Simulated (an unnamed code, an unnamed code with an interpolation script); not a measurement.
An input for the unnamed code (PbI2 (P6_3mc)):

```yaml
crystal:
  lattice:
    - [4.557, 0.0, 0.0]
    - [-2.2785, 3.946477765, 0.0]
    - [0.0, 0.0, 13.958]
  atoms:
    - { symbol: Pb, position: [0.3333333333, 0.6666666667, 0.0] }
    - { symbol: Pb, position: [0.6666666667, 0.3333333333, 0.5] }
    - { symbol: I, position: [0.3333333333, 0.6666666667, 0.367] }
    - { symbol: I, position: [0.6666666667, 0.3333333333, 0.867] }
    - { symbol: I, position: [0.0, 0.0, 0.633] }
    - { symbol: I, position: [0.0, 0.0, 0.133] }
kpoints:
  mp_grid: { grid: [6, 6, 2] }
  band_path:
    path:
      - [[0.0, 0.0, 0.0], [0.5, 0.0, 0.0], [0.33333333, 0.33333333, 0.0], [0.0, 0.0, 0.0], [0.0, 0.0, 0.5], [0.5, 0.0, 0.5], [0.33333333, 0.33333333, 0.5], [0.0, 0.0, 0.5]]
      - [[0.5, 0.0, 0.5], [0.5, 0.0, 0.0]]
      - [[0.33333333, 0.33333333, 0.5], [0.33333333, 0.33333333, 0.0]]
    npoints: 10
hamiltonian:
  xc: lda
  pseudopotentials: { kind: paw_fr, paw: { folder: soft_1 }, xc_functional: pbe }
scf:
  occupations: { method: fermi_dirac, width: 0.02 }
  n_extra_bands: 12
magnetization:
  noncollinear: true
  spin_orbit: true
output:
  eigenvalues: true
  forces: true
  stress: true
```

```sh
dft run input.yaml --threads 3 --pin off --max-ram 92160MiB --backend cuda --events-out ev --progress --plain --runs-dir out --devices 1 --max-vram 13GiB
```

**Question.** How long will it take on 1 × NVIDIA H100 80GB HBM3 (shared by 6 runs) with 3 threads of AMD EPYC 7R13 (Zen 3), shared host, and how much memory?

It took 33 s; on shared hardware allow 16 s to 65 s. Peak host memory was 2.7 GiB. The sizes that set the cost: 4937 plane waves a state, 14 irreducible k points and 9 SCF cycles.

[Paths, hosts, dates, memory and timing lines, banners, echoed tables and standing remarks are left out of the program output.]

[Logs are printed without paths, hosts, clocks, repeated set-up lines and the standing remarks that a program may print on its own settings, such as how far it seeks lower states.]

[Runs of the session that timed out or met a known fault of the program may be left out.]

[Hosts, paths, dates, database ids (printed as entryN), source tags and the programs' standing remarks are cut or masked in the printed files.]
